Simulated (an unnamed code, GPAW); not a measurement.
## IrS (model structure) sheet: optical absorption

A sheet has no bulk dielectric constant, so the results for IrS (model structure) are given per area. The cell was made here by substitution or stacking, whether or not such a phase is known. The cell is first relaxed with the unnamed code.

Main program and level: GPAW 26.7.0; DFT, RPBE, plane-wave PAW (GPAW data sets), scalar-relativistic, RPA, optical limit.

## (1) Starting point

The cell holds 4 atoms: 2 Ir and 2 S. Cell: a = 3.835 Å, b = 3.835 Å, c = 28.785 Å, α = 90.0°, β = 90.0°, γ = 90.0°. All Co replaced by Ir in a single layer of CoS. Vacuum lies along c. The height across the vacuum is the one that the program set for its solve, not the one typed.

## (2) Relaxation

Spectra hang on bond lengths, so the cell is first brought to its minimum.

This step: DFT, RPBE, plane-wave PAW, default files, scalar-relativistic, relaxation (unnamed code).

File input.yaml:

```yaml
crystal:
  lattice:
    - [3.83513095, 0.0, 0.0]
    - [0.0, 3.83513095, 0.0]
    - [0.0, 0.0, 18.35510495]
  atoms:
    - { symbol: Ir, position: [0.5, 0.0, 0.5] }
    - { symbol: Ir, position: [0.0, 0.5, 0.5] }
    - { symbol: S, position: [0.0, 0.0, 0.56790321] }
    - { symbol: S, position: [0.5, 0.5, 0.43209679] }
  periodic: [true, true, false]
kpoints:
  mp_grid: { grid: [6, 6, 1] }
scf:
  occupations: { method: fermi_dirac, width: 0.05 }
hamiltonian:
  xc: rpbe
output:
  forces: true
  stress: true
  write_density: true
  write_potential: true
  elf: true
  volumetric_format: npy
relax:
  f_tol: 0.02
  max_steps: 50
  cell: {}
```

Run with:

```
dft run input.yaml --threads 1 --pin off --max-ram 4096MiB --backend cpu --events-out ev --progress --plain --runs-dir out
```

Numbers of over 12 decimals in the logs are rounded to 6 here.

Output:

```text
Warning: crystal.periodic: the lattice vector that does not repeat stood 0.000° off the slab's normal, 18.355 Å along it as the deck builds it. The run solves the slab on a vector along the normal, 28.785 Å long, with every atom where it was (on the deck's vector they left 15.86 Å outside them, and the widest stretch free of ions among them is 1.25 Å). A fractional position that the run reports is one of the run's ce [...]
crystal.periodic: the lattice vector that does not repeat stood 0.000° off the slab's normal, 18.355 Å along it as the deck builds it. The run solves the slab on a vector along the normal, 28.785 Å long, with every atom where it was (on the deck's vector they left 15.86 Å outside them, and the widest stretch free of ions among them is 1.25 Å). A fractional position that the run reports is one of the run's cell, which [...]
Engine: dft, aarch64-unknown-linux-gnu
Pseudopotentials: kind: paw
Pseudopotential: Ir, paw, valence charge 17, recommended cutoff 420 eV (normal), Ir.paw
Pseudopotential: S, paw, valence charge 6, recommended cutoff 420 eV (normal), S.paw
Functional definition: RPBE
  parameter kappa = 0.804
  parameter beta = 0.066725
  exchange = rpbe_x(kappa = kappa, mu = beta*pi^2/3)
  correlation = pbe_c(beta = beta)
Crystal: 4 atoms, lattice volume = 423.383 Å³
Basis set: ecut = 420 eV, 8297 PW (Γ), exchange–correlation on 54×54×400 points (8 copies of the dense FFT grid, shifted against one another)
Bands: 28, of which v1, the nominal top of the filled ones, is band 23 counted from 1 (22 counted from 0)
Symmetry: 16 space group operations
Space group: P4/nmm (ITA 129), of the structure as read, at distance tolerance 7.5e-5 Å
k-points: 10 of 36
Non-local potential: Ir, projectors of the file, l = 0: 3, l = 1: 2, l = 2: 2, l = 3: 1
Non-local potential: S, projectors of the file, l = 0: 2, l = 1: 2, l = 2: 2
PAW form: soft (Blöchl's): semilocal exchange-correlation on the pseudo side does not see the compensation charge
PAW frozen core: Ir, regenerated for the run's functional, and the local potential with it (the file was generated under x = pbe(κ = 0.804, μ = 0.219515), c = pbe(β = 0.066725))
PAW frozen core: S, regenerated for the run's functional, and the local potential with it (the file was generated under x = pbe(κ = 0.804, μ = 0.219515), c = pbe(β = 0.066725))
PAW one-centre angular grid: Ir, 590 points (default); XC on 64 Gauss nodes
PAW one-centre angular grid: S, 110 points (default); XC on 64 Gauss nodes
Initial density: superposition of atomic densities (neutral atoms: chi_scale 0, normalization atom), corrected by the library's trained network
Initial wavefunctions: pseudopotential atomic-orbital guess
Functional: x = rpbe, c = pbe(β = 0.066725)
SCF iter   1: F=—  HF=-25707.999887 eV  |F-HF|=—  |Δ(HF+E_count)|=         —  Δρ=3.61e-3  dr2=5.30e-2  ethr=1.77e-3  ⟨swp⟩=14.5  Hψ=2336  notcnv=0
preconditioner: auto → LDOS  [insulator: Δε(μ)=0.350 eV  Ē_g=8.547 eV  σ=0.050 eV  W_gap=0.92  n_scr=52 (ndim 8)  ℏωp=9.9 eV  f_vac=0.799  D(μ)=1.12/eV (n_scr^D=6)  ε∞_Penn≈2.3  β→1.0]
SCF iter   2: F=—  HF=-25707.992025 eV  |F-HF|=—  |Δ(HF+E_count)|=   7.86e-3  Δρ=1.79e-3  dr2=1.43e-2  ethr=1.15e-4  ⟨swp⟩=4.7  Hψ=858  notcnv=0
SCF iter   3: F=—  HF=-25707.987997 eV  |F-HF|=—  |Δ(HF+E_count)|=   4.03e-3  Δρ=2.54e-4  dr2=3.49e-4  ethr=3.10e-5  ⟨swp⟩=3.8  Hψ=757  notcnv=0
SCF iter   4: F=—  HF=-25707.987995 eV  |F-HF|=—  |Δ(HF+E_count)|=   1.50e-6  Δρ=6.31e-5  dr2=1.57e-5  ethr=7.58e-7  ⟨swp⟩=3.8  Hψ=729  notcnv=0
SCF iter   5: F=—  HF=-25707.987535 eV  |F-HF|=—  |Δ(HF+E_count)|=   4.61e-4  Δρ=8.43e-6  dr2=2.57e-7  ethr=3.42e-8  ⟨swp⟩=4.0  Hψ=699  notcnv=0
SCF iter   6: F=-25707.987535 eV  HF=-25707.987535 eV  |F-HF|=1.06e-7  |Δ(HF+E_count)|=   6.69e-7  Δρ=2.57e-6  dr2=2.19e-8  ethr=2.17e-10  ⟨swp⟩=16.8  Hψ=3313  notcnv=0
SCF 1 converged in 6 iterations: F = -25707.987535 eV  dr2 = 2.19e-8
  greatest PAW one-centre occupation: 1.000 electrons in one spin orbital (limit 2), on the Ir atom at site 1 (counted from 0), in its partial waves of l = 0
relax step   1: F+E_penalty+E_count = -25707.98753542 eV  Δ(F+E_penalty+E_count) = +0.000e0 eV  max|allowed force component| = 2.868e0 eV/Å  Δτ_max = 0.0000 Å  P = +8.539 N/m  Ω = 423.383 Å³  fix = [c, alpha, beta]  reactions: c +0.000 N/m  (6 SCF iters, dr2 threshold 1.00e-7 eV, accepted)
Crystal: 4 atoms, lattice volume = 433.004 Å³
Basis set: ecut = 420 eV, 8513 PW (Γ), exchange–correlation on 54×54×400 points (8 copies of the dense FFT grid, shifted against one another)
Initial density: handed on by an earlier stage of this run
Initial wavefunctions: those handed on with the density
iter 1 solved again at ethr=1.60e-4 eV; its pass at ethr=3.10e-3 eV (dr2=7.37e-2 eV) is discarded
SCF iter   1: F=—  HF=-25708.426576 eV  |F-HF|=—  |Δ(HF+E_count)|=         —  Δρ=4.09e-3  dr2=7.88e-2  ethr=1.60e-4  ⟨swp⟩=3.0  Hψ=2152  notcnv=0
preconditioner: auto → LDOS  [insulator: Δε(μ)=0.212 eV  Ē_g=7.852 eV  σ=0.050 eV  W_gap=0.68  n_scr=52 (ndim 8)  ℏωp=9.8 eV  f_vac=0.795  D(μ)=1.45/eV (n_scr^D=6)  ε∞_Penn≈2.5  β→1.0]
SCF iter   2: F=—  HF=-25708.412224 eV  |F-HF|=—  |Δ(HF+E_count)|=   1.44e-2  Δρ=1.53e-3  dr2=1.69e-2  ethr=1.60e-4  ⟨swp⟩=3.1  Hψ=565  notcnv=0
SCF iter   3: F=—  HF=-25708.407961 eV  |F-HF|=—  |Δ(HF+E_count)|=   4.26e-3  Δρ=1.91e-4  dr2=2.58e-4  ethr=3.68e-5  ⟨swp⟩=2.9  Hψ=646  notcnv=0
SCF iter   4: F=—  HF=-25708.407467 eV  |F-HF|=—  |Δ(HF+E_count)|=   4.93e-4  Δρ=6.64e-5  dr2=1.44e-5  ethr=5.61e-7  ⟨swp⟩=3.6  Hψ=682  notcnv=0
SCF iter   5: F=—  HF=-25708.407468 eV  |F-HF|=—  |Δ(HF+E_count)|=   9.68e-7  Δρ=1.27e-5  dr2=7.29e-7  ethr=3.12e-8  ⟨swp⟩=3.9  Hψ=660  notcnv=0
SCF iter   6: F=-25708.407470 eV  HF=-25708.407470 eV  |F-HF|=1.16e-7  |Δ(HF+E_count)|=   1.31e-6  Δρ=4.61e-6  dr2=4.70e-8  ethr=8.70e-10  ⟨swp⟩=16.2  Hψ=3087  notcnv=0
SCF 2 converged in 6 iterations: F = -25708.407470 eV  dr2 = 4.70e-8
relax step   2: F+E_penalty+E_count = -25708.40746976 eV  Δ(F+E_penalty+E_count) = -4.199e-1 eV  max|allowed force component| = 1.959e-2 eV/Å  Δτ_max = 0.1181 Å  P = +1.061 N/m  Ω = 433.004 Å³  energy of the carried Pulay correction = -5.486e-4 eV  fix = [c, alpha, beta]  reactions: c +0.000 N/m  (6 SCF iters, dr2 threshold 4.00e-7 eV, accepted)
Crystal: 4 atoms, lattice volume = 439.568 Å³
Basis set: ecut = 420 eV, 8689 PW (Γ), exchange–correlation on 54×54×400 points (8 copies of the dense FFT grid, shifted against one another)
iter 1 solved again at ethr=7.67e-6 eV; its pass at ethr=3.10e-3 eV (dr2=3.53e-3 eV) is discarded
SCF iter   1: F=—  HF=-25708.412957 eV  |F-HF|=—  |Δ(HF+E_count)|=         —  Δρ=7.08e-4  dr2=3.37e-3  ethr=7.67e-6  ⟨swp⟩=3.6  Hψ=1957  notcnv=0
preconditioner: auto → LDOS  [insulator: Δε(μ)=0.240 eV  Ē_g=7.780 eV  σ=0.050 eV  W_gap=0.73  n_scr=52 (ndim 8)  ℏωp=9.7 eV  f_vac=0.797  D(μ)=1.33/eV (n_scr^D=6)  ε∞_Penn≈2.6  β→1.0]
SCF iter   2: F=—  HF=-25708.412368 eV  |F-HF|=—  |Δ(HF+E_count)|=   5.90e-4  Δρ=3.85e-4  dr2=1.19e-3  ethr=7.32e-6  ⟨swp⟩=3.4  Hψ=656  notcnv=0
SCF iter   3: F=—  HF=-25708.412004 eV  |F-HF|=—  |Δ(HF+E_count)|=   3.64e-4  Δρ=5.25e-5  dr2=1.21e-5  ethr=2.58e-6  ⟨swp⟩=3.1  Hψ=579  notcnv=0
SCF iter   4: F=—  HF=-25708.411543 eV  |F-HF|=—  |Δ(HF+E_count)|=   4.60e-4  Δρ=2.20e-5  dr2=1.69e-6  ethr=2.62e-8  ⟨swp⟩=3.4  Hψ=717  notcnv=0
SCF iter   5: F=-25708.411543 eV  HF=-25708.411543 eV  |F-HF|=3.88e-8  |Δ(HF+E_count)|=   6.14e-9  Δρ=5.00e-6  dr2=5.65e-8  ethr=8.70e-10  ⟨swp⟩=16.1  Hψ=3138  notcnv=0
SCF 3 converged in 5 iterations: F = -25708.411543 eV  dr2 = 5.65e-8
relax step   3: F+E_penalty+E_count = -25708.41154312 eV  Δ(F+E_penalty+E_count) = -4.073e-3 eV  max|allowed force component| = 6.255e-2 eV/Å  Δτ_max = 0.0137 Å  P = -0.261 N/m  Ω = 439.568 Å³  energy of the carried Pulay correction = -9.159e-4 eV  fix = [c, alpha, beta]  reactions: c +0.000 N/m  (5 SCF iters, dr2 threshold 4.00e-7 eV, accepted)
[...]
relax step   4: F+E_penalty+E_count = -25708.41253635 eV  Δ(F+E_penalty+E_count) = -9.932e-4 eV  max|allowed force component| = 6.925e-3 eV/Å  Δτ_max = 0.0060 Å  P = +0.006 N/m  Ω = 437.844 Å³  energy of the carried Pulay correction = -8.200e-4 eV  fix = [c, alpha, beta]  reactions: c +0.000 N/m  (4 SCF iters, dr2 threshold 2.45e-7 eV, accepted)
Initial wavefunctions: pseudopotential atomic-orbital guess (no wavefunctions were taken with the density)
iter 1 solved again at ethr=5.39e-7 eV; its pass at ethr=3.10e-3 eV (dr2=2.48e-4 eV) is discarded
SCF iter   1: F=—  HF=-25708.411868 eV  |F-HF|=—  |Δ(HF+E_count)|=         —  Δρ=7.87e-5  dr2=1.61e-6  ethr=5.39e-7  ⟨swp⟩=5.8  Hψ=3444  notcnv=0
preconditioner: auto → LDOS  [insulator: Δε(μ)=0.226 eV  Ē_g=7.794 eV  σ=0.050 eV  W_gap=0.71  n_scr=52 (ndim 8)  ℏωp=9.7 eV  f_vac=0.796  D(μ)=1.39/eV (n_scr^D=6)  ε∞_Penn≈2.6  β→1.0]
SCF iter   2: F=—  HF=-25708.413143 eV  |F-HF|=—  |Δ(HF+E_count)|=   1.28e-3  Δρ=7.87e-6  dr2=1.67e-7  ethr=3.50e-9  ⟨swp⟩=4.8  Hψ=913  notcnv=0
SCF iter   3: F=—  HF=-25708.413139 eV  |F-HF|=—  |Δ(HF+E_count)|=   3.70e-6  Δρ=1.98e-6  dr2=2.25e-8  ethr=3.62e-10  ⟨swp⟩=3.0  Hψ=641  notcnv=0
SCF iter   4: F=—  HF=-25708.413143 eV  |F-HF|=—  |Δ(HF+E_count)|=   3.21e-6  Δρ=6.34e-7  dr2=2.06e-9  ethr=4.89e-11  ⟨swp⟩=4.3  Hψ=723  notcnv=0
SCF iter   5: F=—  HF=-25708.413143 eV  |F-HF|=—  |Δ(HF+E_count)|=   3.81e-7  Δρ=3.20e-7  dr2=4.51e-10  ethr=4.48e-12  ⟨swp⟩=4.0  Hψ=716  notcnv=0
SCF iter   6: F=-25708.413143 eV  HF=-25708.413143 eV  |F-HF|=8.80e-9  |Δ(HF+E_count)|=   1.35e-7  Δρ=3.91e-8  dr2=5.80e-12  ethr=1.00e-12  ⟨swp⟩=13.9  Hψ=2576  notcnv=0
SCF 5 converged in 6 iterations: F = -25708.413143 eV  dr2 = 5.80e-12
relax step   5: F+E_penalty+E_count = -25708.41314319 eV  Δ(F+E_penalty+E_count) = -6.068e-4 eV  max|allowed force component| = 6.495e-3 eV/Å  Δτ_max = 0.0000 Å  P = -0.003 N/m  Ω = 437.844 Å³  fix = [c, alpha, beta]  reactions: c +0.000 N/m  stress off target by 3.30e-3 N/m on what of the cell is left free  SCF on the basis re-selected at this cell (its energy is not comparable with the rows above)  (6 SCF iters)
basis re-selected at this cell: Δ(F+E_penalty+E_count) = -6.068e-4 eV, ΔP = -0.009 N/m vs the last step (what re-selecting the basis moved, of the pressure what is left beyond the Pulay correction that the steps carried, after the strain that the cell walked since its last selection, with what the two solves' SCF thresholds leave and, on support functions, any second-order correction that the steps lacked; it is no m [...]
SCF converged after 6 iterations
Free energy (F): -25708.413143 eV
Harris-Foulkes:  -25708.413143 eV  (|F-HF|=8.80e-9)
Internal energy: -25708.399927 eV  (E = F + TS)
E sigma→0 (E₀):  -25708.406535 eV
Entropy (-TS):   -0.013217 eV (-3.304 meV/atom)
Fermi energy:    -4.005465 eV
--- Per-component energies (eV) ---
  E_band       = -1335.971359
  E_kinetic    = 1462.313186
  E_local      = -81866.436812  (includes V_loc(G=0)·N_el)
  E_nonlocal   = 200.554153
  E_hartree    = 40056.350290
  E_xc         = -729.241123
  E_vxc        = -772.165643  (∫ρ·V_xc dr)
  E_paw        = -19681.432283  (= ΣΔE_a)
  E_vpaw       = -472.937184  (= ΣTr[D̂ρ^β])
  E_aug_tail   = 0.000142  (compensation charges beyond the density's cutoff)
  E_ewald      = 34849.628701
  E_core_change = -0.136181  (= ΣΔE_core)
  E_smearing   = -0.013217  (= −TS)
  E_closure    = 0.000000  (closes the sum)
  Σ components = -25708.413143   (vs F -25708.413143, Δ=0.00e0)
--- Forces (eV/Å), atoms counted from 1 ---
  atom   1  Ir    -0.00000000     0.00000000    -0.00000000
  atom   2  Ir    -0.00000000     0.00000000     0.00000000
  atom   3  S      0.00000000     0.00000000     0.00649511
  atom   4  S      0.00000000     0.00000000    -0.00649511
  max |Σ_I F_I| component: 1.22e-23 eV/Å
--- 2D stress c σ (N/m, compression-positive) ---
       -0.003303      -0.000000      -0.000000
       -0.000000      -0.003303      -0.000000
        0.000000       0.000000       0.000000
  P = ½ c Tr σ = -0.0033 N/m
--- Band table (eV; the first three rows and the last of 10) ---
  k-point 0: bands = [... 19 lower, -5.1989, -4.8873, -4.8873, -4.4748, -3.3056, -3.2597, -2.7596, -2.7596, ... 1 higher]
  k-point 1: bands = [... 19 lower, -5.7971, -5.7076, -5.3381, -3.9548, -3.4839, -3.0634, -2.8295, -2.6263, ... 1 higher]
  k-point 2: bands = [... 19 lower, -6.6580, -6.5581, -6.5129, -3.7697, -3.5185, -3.2796, -3.0313, -1.5699, ... 1 higher]
  k-point 9: bands = [... 19 lower, -7.8754, -6.0065, -6.0065, -6.0000, -6.0000, -3.4978, -3.4978, 1.4870, ... 1 higher]
  the weakly bound empty levels are not read free of the cell's end (no_gap_told)
--- Relaxed structure (4 steps of the walk, 4 accepted, 1 SCFs on fresh bases) ---
  F+E_penalty+E_count = -25708.41314319 eV   max|allowed force component| = 6.495e-3 eV/Å   (the final SCF, on the basis selected at the relaxed cell)
  cell:  # Å, volume = 437.8437 Å³
    - [3.900074, 0, 0.0]
    - [0, 3.900074, 0.0]
    - [0.0, 0.0, 28.785482]
  atoms:
    - { symbol: Ir, position: [0.5, 0, 0.318826] }
    - { symbol: Ir, position: [0, 0.5, 0.318826] }
    - { symbol: S, position: [0, 0, 0.365962] }
    - { symbol: S, position: [0.5, 0.5, 0.271689] }
```

Elapsed: 41 s, on 1 thread of Arm Neoverse V1, shared host; peak memory 0.56 GiB.

With the open boundary the program solves in a cell lengthened to 28.8 Å along the normal; volumes below are of that cell.

The steps of the relaxation:

```
step  energy less that of the first step (eV)  largest force component (eV/Å)  volume (Å³)
   1                                   0.0000                          2.8678       423.38
   2                                  -0.4199                          0.0196       433.00
   3                                  -0.4240                          0.0626       439.57
   4                                  -0.4250                          0.0069       437.84
  5*                                  -0.4256                          0.0065       437.84
```

Relaxation steps marked * repeat the geometry before them on a plane-wave basis chosen anew for their cell, so energy and pressure can jump there.

Forces are held to the 16 operations that the run works with; a distortion that breaks them can't arise in this run.

```
cell as run  before  after  change
      a (Å)   3.835  3.900  +1.7 %
      b (Å)   3.835  3.900  +1.7 %
```

The atoms that moved most (Å, along periodic axes as changes of fractional coordinates times the final cell, across vacuum about the mean position):

```
atom     dx     dy      dz  length
  S4  0.000  0.000  -0.110   0.110
  S3  0.000  0.000   0.110   0.110
```

The relaxed structure:

```
Ir S
1.0
     3.90007    0.00000    0.00000
     0.00000    3.90007    0.00000
     0.00000    0.00000   28.78548
Ir S
2 2
Direct
  0.50000 0.00000 0.31883
  0.00000 0.50000 0.31883
  0.00000 0.00000 0.36596
  0.50000 0.50000 0.27169
```

The relaxation ends with a largest force component of 0.0065 eV/Å.

[end of part 1 of 3]

[Machine, clock and banner lines and Python warnings are left out of the logs.]

[Logs are printed without paths, hosts, clocks, repeated set-up lines and the standing remarks that a program may print on its own settings, such as how far it seeks lower states.]

[Hosts, paths, dates, database ids (printed as entryN), source tags and the programs' standing remarks are cut or masked in the printed files.]
